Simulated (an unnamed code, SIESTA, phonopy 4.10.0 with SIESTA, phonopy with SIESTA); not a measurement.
# C (Diamond): converging finite-displacement phonons, part 2 of 3

Which setting is enough for the force constants of C (Diamond)?

unnamed code; DFT LDA, scalar-relativistic, plane waves, PAW (first level; the others are named where they enter).

So far, highest optical zone-centre mode (no LO-TO term) (cm⁻¹): step 6 (linear response in the unnamed code) 1323.

## (7) Forces on displaced atoms, energy shift 0.001 Ry

At the zone centre all cells move alike, so single atoms of the unit cell are moved, by 0.02 Å along the few directions that symmetry leaves unlike. Strictly confined atomic orbitals (DZP) keep the basis small; forces then carry an error of the basis and a ripple from the real-space grid.

This step: DFT LDA, numerical atomic orbitals (DZP), PseudoDojo norm-conserving pseudopotentials converted to PSML (SIESTA 5.4.2).

File forces.py:

```python
import os
import numpy as np
from ase.io import read, write
from ase.units import Rydberg
from ase.calculators.siesta import Siesta
from ase.calculators.siesta.parameters import Species
from glob import glob

def calculator(label):
    return Siesta(label='siesta', directory=label, command='mpirun -n 2 siesta < PREFIX.fdf > PREFIX.out', xc='PW92', basis_set='DZP',
                  energy_shift=0.001 * Rydberg, mesh_cutoff=800 * Rydberg, spin='non-polarized', pseudo_path=os.path.abspath('pseudo'), symlink_pseudos=True,
                  species=[Species(symbol=e, basis_set='DZP', pseudopotential=e + '.psml') for e in ['C']],
                  fdf_arguments={'kgrid.MonkhorstPack': ['12 0 0 0.0', '0 12 0 0.0', '0 0 12 0.0'], 'SCF.DM.Tolerance': 1e-6, 'MaxSCFIterations': 200, 'SCF.MustConverge': True,
                                 'ElectronicTemperature': '0.01 eV', 'SCF.Mixer.Weight': 0.2, 'SCF.Mixer.History': 8, 'Diag.ParallelOverK': True,
                                 'Grid.CellSampling': ['0.5 0.5 0.0', '0.5 0.0 0.5', '0.0 0.5 0.5']})

forces = []
for name in sorted(glob('POSCAR-*')):
    atoms = read(name, format='vasp')
    atoms.calc = calculator(name.replace('POSCAR', 'disp'))
    forces.append(atoms.get_forces())
    print(name, 'energy', round(atoms.get_potential_energy(), 6), 'eV  largest force', round(float(abs(forces[-1]).max()), 5), 'eV/A', flush=True)
np.save('forces.npy', np.array(forces))
```

File POSCAR:

```
C 
 1.0000000000000000
    -1.7658712171871818    0.0000000000000000    1.7658712171871818
     0.0000000000000000    1.7658712171871818    1.7658712171871818
    -1.7658712171871818    1.7658712171871818   -0.0000000000000000
 C  
   2
Direct
  0.5000000000000000  0.5000000000000000  0.5000000000000000
  0.2500000000000000  0.2500000000000000  0.2500000000000000
```

File displace.py:

```python
import phonopy
from phonopy.interface.calculator import read_crystal_structure, write_supercells_with_displacements

cell, info = read_crystal_structure('POSCAR', interface_mode='vasp')
ph = phonopy.Phonopy(cell, supercell_matrix=[1, 1, 1], primitive_matrix='P')
ph.generate_displacements(distance=0.02)
write_supercells_with_displacements('vasp', ph.supercell, ph.supercells_with_displacements)
ph.save('phonopy_disp.yaml')
print(len(ph.supercells_with_displacements), 'displaced supercells of', len(ph.supercell), 'atoms')
```

Run with:

```
python displace.py
python forces.py
```

Output:

```text
POSCAR-001 energy -327.927109 eV  largest force 0.58575 eV/A
```

Worked out from the results:

* net force left over, by displaced cell: 1.10e-4 eV/Å

The largest force component is 0.59 eV/Å.

## (8) From forces to phonons, energy shift 0.001 Ry

Forces over shifts give the constants, symmetry fills in the rest, and the drift of the forces is removed so that the acoustic modes vanish at Γ.

File phonons.py:

```python
import numpy as np
import phonopy

ph = phonopy.load('phonopy_disp.yaml', produce_fc=False, is_nac=False)
f = np.load('forces.npy')
ph.forces = f - f.mean(axis=1, keepdims=True)
ph.produce_force_constants()
ph.symmetrize_force_constants()
ph.run_qpoints([[0, 0, 0]])
print('THz', np.round(ph.qpoints.frequencies[0], 3))
ph.set_irreps([0, 0, 0], degeneracy_tolerance=0.05)
ph.show_irreps()
```

Run with:

```
python phonons.py
```

Output:

```text
THz [ 0.     0.     0.    41.055 41.055 41.055]

-------------------------------
  Irreducible representations
-------------------------------
q-point: [0. 0. 0.]
Point group: m-3m
Point group at q-point: m-3m

Original rotation matrices:

     1         2         3         4         5         6
 --------  --------  --------  --------  --------  --------
  1  0  0   1  1  1   0  1  0   0  0 -1   0  0  1  -1  0  0
  0  1  0   0  0 -1   1  0  0   1  1  1  -1 -1 -1   0 -1  0
  0  0  1  -1  0  0  -1 -1 -1   0 -1  0   1  0  0   1  1  1

     7         8         9        10        11        12
 --------  --------  --------  --------  --------  --------
 -1 -1 -1   0 -1  0   0  0  1  -1  0  0  -1 -1 -1   0 -1  0
  0  0  1  -1  0  0   0  1  0   0  0 -1   1  0  0   1  1  1
  0  1  0   0  0 -1  -1 -1 -1   0 -1  0   0  0  1  -1  0  0

    13        14        15        16        17        18
 --------  --------  --------  --------  --------  --------
  1  0  0   1  1  1   0  1  0   0  0 -1  -1 -1 -1   0 -1  0
 -1 -1 -1   0 -1  0   0  0  1  -1  0  0   0  1  0   0  0 -1
  0  1  0   0  0 -1   1  0  0   1  1  1   1  0  0   1  1  1

    19        20        21        22        23        24
 --------  --------  --------  --------  --------  --------
  0  0  1  -1  0  0   0  1  0   0  0 -1   1  0  0   1  1  1
  1  0  0   1  1  1  -1 -1 -1   0 -1  0   0  0  1  -1  0  0
  0  1  0   0  0 -1   0  0  1  -1  0  0  -1 -1 -1   0 -1  0

    25        26        27        28        29        30
 --------  --------  --------  --------  --------  --------
 -1  0  0  -1 -1 -1   0 -1  0   0  0  1   0  0 -1   1  0  0
  0 -1  0   0  0  1  -1  0  0  -1 -1 -1   1  1  1   0  1  0
  0  0 -1   1  0  0   1  1  1   0  1  0  -1  0  0  -1 -1 -1

    31        32        33        34        35        36
 --------  --------  --------  --------  --------  --------
  1  1  1   0  1  0   0  0 -1   1  0  0   1  1  1   0  1  0
[...]
37        38        39        40        41        42
 --------  --------  --------  --------  --------  --------
[...]
43        44        45        46        47        48
 --------  --------  --------  --------  --------  --------
[...]
Transformation matrix:

-0.500  0.000 -0.500
 0.000  0.500  0.500
 0.500  0.500  0.000

Rotation matrices after transformation matrix:

     E        C4       C4^2       C4       C4^2       C2
 --------  --------  --------  --------  --------  --------
[...]
C4^2       C2        C3        C2        C3        C4
 --------  --------  --------  --------  --------  --------
[...]
C3        C2        C3        C4        C3        C4
 --------  --------  --------  --------  --------  --------
[...]
C3        C2        C3        C2        C3        C4
 --------  --------  --------  --------  --------  --------
[...]
i        S4        sgh       S4        sgh       sgd
 --------  --------  --------  --------  --------  --------
[...]
sgh       sgd       S6        sgd       S6        S4
 --------  --------  --------  --------  --------  --------
[...]
0 -1  0  -1  0  0  -1  0  0   0  1  0   1  0  0   0 -1  0
  0  0  1   0  0  1   0 -1  0  -1  0  0   0  1  0   1  0  0

    S6        sgd       S6        S4        S6        S4
 --------  --------  --------  --------  --------  --------
  0  0  1   0  0  1   0  0  1   0  0  1   0 -1  0  -1  0  0
 -1  0  0   0  1  0   1  0  0   0 -1  0   0  0 -1   0  0 -1
  0  1  0   1  0  0   0 -1  0  -1  0  0  -1  0  0   0  1  0

    S6        sgd       S6        sgd       S6        S4
 --------  --------  --------  --------  --------  --------
  0  1  0   1  0  0   0  1  0   1  0  0   0 -1  0  -1  0  0
  0  0 -1   0  0 -1   0  0  1   0  0  1   0  0  1   0  0  1
  1  0  0   0 -1  0  -1  0  0   0  1  0   1  0  0   0 -1  0

Character table:

  1 (  -0.000): T1u
    ( 3,   0.0) ( 1,   0.0) ( 1, 180.0) ( 1,   0.0) ( 1, 180.0) ( 1, 180.0)
    ( 1, 180.0) ( 1, 180.0) ( 0,   0.0) ( 1, 180.0) ( 0,   0.0) ( 1,   0.0)
    ( 0,   0.0) ( 1, 180.0) ( 0,   0.0) ( 1,   0.0) ( 0,   0.0) ( 1,   0.0)
    ( 0,   0.0) ( 1, 180.0) ( 0,   0.0) ( 1, 180.0) ( 0,   0.0) ( 1,   0.0)
    ( 3, 180.0) ( 1, 180.0) ( 1,   0.0) ( 1, 180.0) ( 1,   0.0) ( 1,   0.0)
    ( 1,   0.0) ( 1,   0.0) ( 0,   0.0) ( 1,   0.0) ( 0,   0.0) ( 1, 180.0)
    ( 0,   0.0) ( 1,   0.0) ( 0,   0.0) ( 1, 180.0) ( 0,   0.0) ( 1, 180.0)
    ( 0,   0.0) ( 1,   0.0) ( 0,   0.0) ( 1,   0.0) ( 0,   0.0) ( 1, 180.0)

  4 (  41.055): T2g
    ( 3,   0.0) ( 1, 180.0) ( 1, 180.0) ( 1, 180.0) ( 1, 180.0) ( 1,   0.0)
    ( 1, 180.0) ( 1,   0.0) ( 0,   0.0) ( 1,   0.0) ( 0,   0.0) ( 1, 180.0)
    ( 0,   0.0) ( 1,   0.0) ( 0,   0.0) ( 1, 180.0) ( 0,   0.0) ( 1, 180.0)
    ( 0,   0.0) ( 1,   0.0) ( 0,   0.0) ( 1,   0.0) ( 0,   0.0) ( 1, 180.0)
    ( 3,   0.0) ( 1, 180.0) ( 1, 180.0) ( 1, 180.0) ( 1, 180.0) ( 1,   0.0)
    ( 1, 180.0) ( 1,   0.0) ( 0,   0.0) ( 1,   0.0) ( 0,   0.0) ( 1, 180.0)
    ( 0,   0.0) ( 1,   0.0) ( 0,   0.0) ( 1, 180.0) ( 0,   0.0) ( 1, 180.0)
    ( 0,   0.0) ( 1,   0.0) ( 0,   0.0) ( 1,   0.0) ( 0,   0.0) ( 1, 180.0)
```

Numbers from this step:

* highest optical zone-centre mode (no LO-TO term): 1369 cm⁻¹
* lowest optical zone-centre mode: 1369 cm⁻¹

No LO-TO term; unit eigenvectors of the mass-weighted matrix. Modes at Γ:

| mode | frequency (cm⁻¹) | symmetry |
| --- | --- | --- |
| 1 | 0.0 | T1u |
| 2 | 0.0 | T1u |
| 3 | 0.0 | T1u |
| 4 | 1369.4 | T2g |
| 5 | 1369.4 | T2g |
| 6 | 1369.4 | T2g |

The highest optical mode goes from 1323 cm⁻¹ in the first run to 1369 cm⁻¹ in the same cell.

## (9) Side by side: unnamed-code LDA and SIESTA LDA DZP, shift 0.001 Ry

Both runs label their modes, so like is set beside like.

Numbers from this step:

| Quantity | Value |
| --- | --- |
| root-mean-square difference | 46 cm⁻¹ |
| largest difference | 46 cm⁻¹ |

Optical modes, paired by symmetry label. Frequencies side by side, by row:

| q (reciprocal lattice) | mode | unnamed-code LDA (cm⁻¹) | SIESTA LDA DZP, shift 0.001 Ry (cm⁻¹) |
| --- | --- | --- | --- |
| 0 0 0 | 4 | 1323 | 1369 |
| 0 0 0 | 5 | 1323 | 1369 |
| 0 0 0 | 6 | 1323 | 1369 |

The largest difference on the solved modes is 46.0 cm⁻¹, 3.5 % of the first level's highest frequency, on a mode that goes from 1323 to 1369 cm⁻¹.

## (10) Forces on displaced atoms, energy shift 0.005 Ry

The energy shift sets how far the orbitals reach: a small one means longer, softer and dearer orbitals.

forces.py, as its differences from that of step 7:

```diff
@@ -10,3 +10,3 @@
     return Siesta(label='siesta', directory=label, command='mpirun -n 2 siesta < PREFIX.fdf > PREFIX.out', xc='PW92', basis_set='DZP',
-                  energy_shift=0.001 * Rydberg, mesh_cutoff=800 * Rydberg, spin='non-polarized', pseudo_path=os.path.abspath('pseudo'), symlink_pseudos=True,
+                  energy_shift=0.005 * Rydberg, mesh_cutoff=800 * Rydberg, spin='non-polarized', pseudo_path=os.path.abspath('pseudo'), symlink_pseudos=True,
                   species=[Species(symbol=e, basis_set='DZP', pseudopotential=e + '.psml') for e in ['C']],
```

POSCAR is that of step 7.

displace.py is that of step 7.

Run with:

```
python displace.py
python forces.py
```

Output:

```text
POSCAR-001 energy -327.946677 eV  largest force 0.5906 eV/A
```

The largest force component is 0.59 eV/Å.

## (11) Force constants by phonopy, energy shift 0.005 Ry

phonons.py is that of step 8.

Run with:

```
python phonons.py
```

Output:

```text
THz [-0.     0.     0.    41.224 41.224 41.224]

-------------------------------
  Irreducible representations
-------------------------------
q-point: [0. 0. 0.]
Point group: m-3m
Point group at q-point: m-3m

Original rotation matrices:

     1         2         3         4         5         6
 --------  --------  --------  --------  --------  --------
  1  0  0   1  1  1   0  1  0   0  0 -1   0  0  1  -1  0  0
  0  1  0   0  0 -1   1  0  0   1  1  1  -1 -1 -1   0 -1  0
  0  0  1  -1  0  0  -1 -1 -1   0 -1  0   1  0  0   1  1  1

     7         8         9        10        11        12
 --------  --------  --------  --------  --------  --------
[...]
13        14        15        16        17        18
 --------  --------  --------  --------  --------  --------
[...]
37        38        39        40        41        42
[...]
43        44        45        46        47        48
[...]
Transformation matrix:

-0.500  0.000 -0.500
 0.000  0.500  0.500
 0.500  0.500  0.000

[...]
C4^2       C2        C3        C2        C3        C4
[...]
C3        C2        C3        C4        C3        C4
[...]
C3        C2        C3        C2        C3        C4
[...]
i        S4        sgh       S4        sgh       sgd
[...]
sgh       sgd       S6        sgd       S6        S4
[...]
S6        sgd       S6        S4        S6        S4
 --------  --------  --------  --------  --------  --------
[...]
S6        sgd       S6        sgd       S6        S4
 --------  --------  --------  --------  --------  --------
[...]
0  0 -1   0  0 -1   0  0  1   0  0  1   0  0  1   0  0  1
  1  0  0   0 -1  0  -1  0  0   0  1  0   1  0  0   0 -1  0

Character table:

  1 (  -0.000): T1u
    ( 3,   0.0) ( 1,   0.0) ( 1, 180.0) ( 1,   0.0) ( 1, 180.0) ( 1, 180.0)
    ( 1, 180.0) ( 1, 180.0) ( 0,   0.0) ( 1, 180.0) ( 0,   0.0) ( 1,   0.0)
    ( 0,   0.0) ( 1, 180.0) ( 0,   0.0) ( 1,   0.0) ( 0,   0.0) ( 1,   0.0)
[...]
4 (  41.224): T2g
[...]
( 0,   0.0) ( 1,   0.0) ( 0,   0.0) ( 1, 180.0) ( 0,   0.0) ( 1, 180.0)
    ( 0,   0.0) ( 1,   0.0) ( 0,   0.0) ( 1,   0.0) ( 0,   0.0) ( 1, 180.0)
```

The highest optical mode goes from 1323 cm⁻¹ in the first run to 1375 cm⁻¹ in the same cell.

## (12) The two compared: unnamed-code LDA and SIESTA LDA DZP, shift 0.005 Ry

Numbers from this step:

- root-mean-square difference: 51.7 cm⁻¹
- largest difference: 51.7 cm⁻¹

Optical modes, paired by symmetry label. Frequencies side by side, by row:

| q (reciprocal lattice) | mode | unnamed-code LDA (cm⁻¹) | SIESTA LDA DZP, shift 0.005 Ry (cm⁻¹) |
| --- | --- | --- | --- |
| 0 0 0 | 4 | 1323 | 1375 |
| 0 0 0 | 5 | 1323 | 1375 |
| 0 0 0 | 6 | 1323 | 1375 |

The largest difference on the solved modes is 51.7 cm⁻¹, 3.9 % of the first level's highest frequency, on a mode that goes from 1323 to 1375 cm⁻¹.

## (13) Displaced cells, energy shift 0.01 Ry

forces.py, as its differences from that of step 10:

```diff
@@ -10,3 +10,3 @@
     return Siesta(label='siesta', directory=label, command='mpirun -n 2 siesta < PREFIX.fdf > PREFIX.out', xc='PW92', basis_set='DZP',
-                  energy_shift=0.005 * Rydberg, mesh_cutoff=800 * Rydberg, spin='non-polarized', pseudo_path=os.path.abspath('pseudo'), symlink_pseudos=True,
+                  energy_shift=0.01 * Rydberg, mesh_cutoff=800 * Rydberg, spin='non-polarized', pseudo_path=os.path.abspath('pseudo'), symlink_pseudos=True,
                   species=[Species(symbol=e, basis_set='DZP', pseudopotential=e + '.psml') for e in ['C']],
```

POSCAR is that of step 10.

displace.py is that of step 10.

Run with:

```
python displace.py
python forces.py
```

Output:

```text
POSCAR-001 energy -327.952146 eV  largest force 0.59026 eV/A
```

The largest force component is 0.59 eV/Å.

## (14) Force constants by phonopy, energy shift 0.01 Ry

phonons.py is that of step 11.

Run with:

```
python phonons.py
```

Output:

```text
THz [ 0.     0.     0.    41.211 41.211 41.211]

-------------------------------
  Irreducible representations
-------------------------------
q-point: [0. 0. 0.]
Point group: m-3m
Point group at q-point: m-3m

Original rotation matrices:

     1         2         3         4         5         6
 --------  --------  --------  --------  --------  --------
  1  0  0   1  1  1   0  1  0   0  0 -1   0  0  1  -1  0  0
  0  1  0   0  0 -1   1  0  0   1  1  1  -1 -1 -1   0 -1  0
  0  0  1  -1  0  0  -1 -1 -1   0 -1  0   1  0  0   1  1  1

     7         8         9        10        11        12
 --------  --------  --------  --------  --------  --------
[...]
13        14        15        16        17        18
 --------  --------  --------  --------  --------  --------
[...]
37        38        39        40        41        42
[...]
43        44        45        46        47        48
[...]
Transformation matrix:

-0.500  0.000 -0.500
 0.000  0.500  0.500
 0.500  0.500  0.000

[...]
C4^2       C2        C3        C2        C3        C4
[...]
C3        C2        C3        C4        C3        C4
[...]
C3        C2        C3        C2        C3        C4
[...]
i        S4        sgh       S4        sgh       sgd
[...]
sgh       sgd       S6        sgd       S6        S4
[...]
S6        sgd       S6        S4        S6        S4
 --------  --------  --------  --------  --------  --------
[...]
S6        sgd       S6        sgd       S6        S4
 --------  --------  --------  --------  --------  --------
[...]
0  0 -1   0  0 -1   0  0  1   0  0  1   0  0  1   0  0  1
  1  0  0   0 -1  0  -1  0  0   0  1  0   1  0  0   0 -1  0

Character table:

  1 (  -0.000): T1u
    ( 3,   0.0) ( 1,   0.0) ( 1, 180.0) ( 1,   0.0) ( 1, 180.0) ( 1, 180.0)
    ( 1, 180.0) ( 1, 180.0) ( 0,   0.0) ( 1, 180.0) ( 0,   0.0) ( 1,   0.0)
    ( 0,   0.0) ( 1, 180.0) ( 0,   0.0) ( 1,   0.0) ( 0,   0.0) ( 1,   0.0)
[...]
4 (  41.211): T2g
[...]
( 0,   0.0) ( 1,   0.0) ( 0,   0.0) ( 1, 180.0) ( 0,   0.0) ( 1, 180.0)
    ( 0,   0.0) ( 1,   0.0) ( 0,   0.0) ( 1,   0.0) ( 0,   0.0) ( 1, 180.0)
```

The highest optical mode goes from 1323 cm⁻¹ in the first run to 1375 cm⁻¹ in the same cell.

## (15) The two compared: unnamed-code LDA and SIESTA LDA DZP, shift 0.01 Ry

Worked out from the results:

```yaml
root_mean_square_difference: 51.3 cm⁻¹
largest_difference: 51.3 cm⁻¹
```

Optical modes, paired by symmetry label. Frequencies side by side, by row:

| q (reciprocal lattice) | mode | unnamed-code LDA (cm⁻¹) | SIESTA LDA DZP, shift 0.01 Ry (cm⁻¹) |
| --- | --- | --- | --- |
| 0 0 0 | 4 | 1323 | 1375 |
| 0 0 0 | 5 | 1323 | 1375 |
| 0 0 0 | 6 | 1323 | 1375 |

The largest difference on the solved modes is 51.3 cm⁻¹, 3.9 % of the first level's highest frequency, on a mode that goes from 1323 to 1375 cm⁻¹.

## (16) Forces on displaced atoms, energy shift 0.02 Ry

forces.py, as its differences from that of step 13:

```diff
@@ -10,3 +10,3 @@
     return Siesta(label='siesta', directory=label, command='mpirun -n 2 siesta < PREFIX.fdf > PREFIX.out', xc='PW92', basis_set='DZP',
-                  energy_shift=0.01 * Rydberg, mesh_cutoff=800 * Rydberg, spin='non-polarized', pseudo_path=os.path.abspath('pseudo'), symlink_pseudos=True,
+                  energy_shift=0.02 * Rydberg, mesh_cutoff=800 * Rydberg, spin='non-polarized', pseudo_path=os.path.abspath('pseudo'), symlink_pseudos=True,
                   species=[Species(symbol=e, basis_set='DZP', pseudopotential=e + '.psml') for e in ['C']],
```

POSCAR is that of step 13.

displace.py is that of step 13.

Run with:

```
python displace.py
python forces.py
```

Output:

```text
POSCAR-001 energy -327.967441 eV  largest force 0.58048 eV/A
```

The largest force component is 0.58 eV/Å.

## (17) From forces to phonons, energy shift 0.02 Ry

phonons.py is that of step 14.

Run with:

```
python phonons.py
```

Output:

```text
THz [ 0.     0.     0.    40.866 40.866 40.866]

-------------------------------
  Irreducible representations
-------------------------------
q-point: [0. 0. 0.]
Point group: m-3m
Point group at q-point: m-3m

Original rotation matrices:

     1         2         3         4         5         6
 --------  --------  --------  --------  --------  --------
  1  0  0   1  1  1   0  1  0   0  0 -1   0  0  1  -1  0  0
  0  1  0   0  0 -1   1  0  0   1  1  1  -1 -1 -1   0 -1  0
  0  0  1  -1  0  0  -1 -1 -1   0 -1  0   1  0  0   1  1  1

     7         8         9        10        11        12
 --------  --------  --------  --------  --------  --------
[...]
13        14        15        16        17        18
 --------  --------  --------  --------  --------  --------
[...]
37        38        39        40        41        42
[...]
43        44        45        46        47        48
[...]
Transformation matrix:

-0.500  0.000 -0.500
 0.000  0.500  0.500
 0.500  0.500  0.000

[...]
C4^2       C2        C3        C2        C3        C4
[...]
C3        C2        C3        C4        C3        C4
[...]
C3        C2        C3        C2        C3        C4
[...]
i        S4        sgh       S4        sgh       sgd
[...]
sgh       sgd       S6        sgd       S6        S4
[...]
S6        sgd       S6        S4        S6        S4
 --------  --------  --------  --------  --------  --------
[...]
S6        sgd       S6        sgd       S6        S4
 --------  --------  --------  --------  --------  --------
[...]
0  0 -1   0  0 -1   0  0  1   0  0  1   0  0  1   0  0  1
  1  0  0   0 -1  0  -1  0  0   0  1  0   1  0  0   0 -1  0

Character table:

  1 (  -0.000): T1u
    ( 3,   0.0) ( 1,   0.0) ( 1, 180.0) ( 1,   0.0) ( 1, 180.0) ( 1, 180.0)
    ( 1, 180.0) ( 1, 180.0) ( 0,   0.0) ( 1, 180.0) ( 0,   0.0) ( 1,   0.0)
    ( 0,   0.0) ( 1, 180.0) ( 0,   0.0) ( 1,   0.0) ( 0,   0.0) ( 1,   0.0)
[...]
4 (  40.866): T2g
[...]
( 0,   0.0) ( 1,   0.0) ( 0,   0.0) ( 1, 180.0) ( 0,   0.0) ( 1, 180.0)
    ( 0,   0.0) ( 1,   0.0) ( 0,   0.0) ( 1,   0.0) ( 0,   0.0) ( 1, 180.0)
```

The highest optical mode goes from 1323 cm⁻¹ in the first run to 1363 cm⁻¹ in the same cell.

## (18) The two compared: unnamed-code LDA and SIESTA LDA DZP, shift 0.02 Ry

Numbers from this step:

```
root-mean-square difference : 39.8 cm⁻¹
largest difference          : 39.8 cm⁻¹
```

Optical modes, paired by symmetry label. Frequencies side by side, by row:

| q (reciprocal lattice) | mode | unnamed-code LDA (cm⁻¹) | SIESTA LDA DZP, shift 0.02 Ry (cm⁻¹) |
| --- | --- | --- | --- |
| 0 0 0 | 4 | 1323 | 1363 |
| 0 0 0 | 5 | 1323 | 1363 |
| 0 0 0 | 6 | 1323 | 1363 |

The largest difference on the solved modes is 39.8 cm⁻¹, 3.0 % of the first level's highest frequency, on a mode that goes from 1323 to 1363 cm⁻¹.

(Continued in part 3 of 3.)

[Host names and launcher messages were left out of these logs when they were recorded.]

[Logs are printed without paths, hosts, clocks, repeated set-up lines and the standing remarks that a program may print on its own settings, such as how far it seeks lower states.]

[Hosts, paths, dates, database ids (printed as entryN), source tags and the programs' standing remarks are cut or masked in the printed files.]
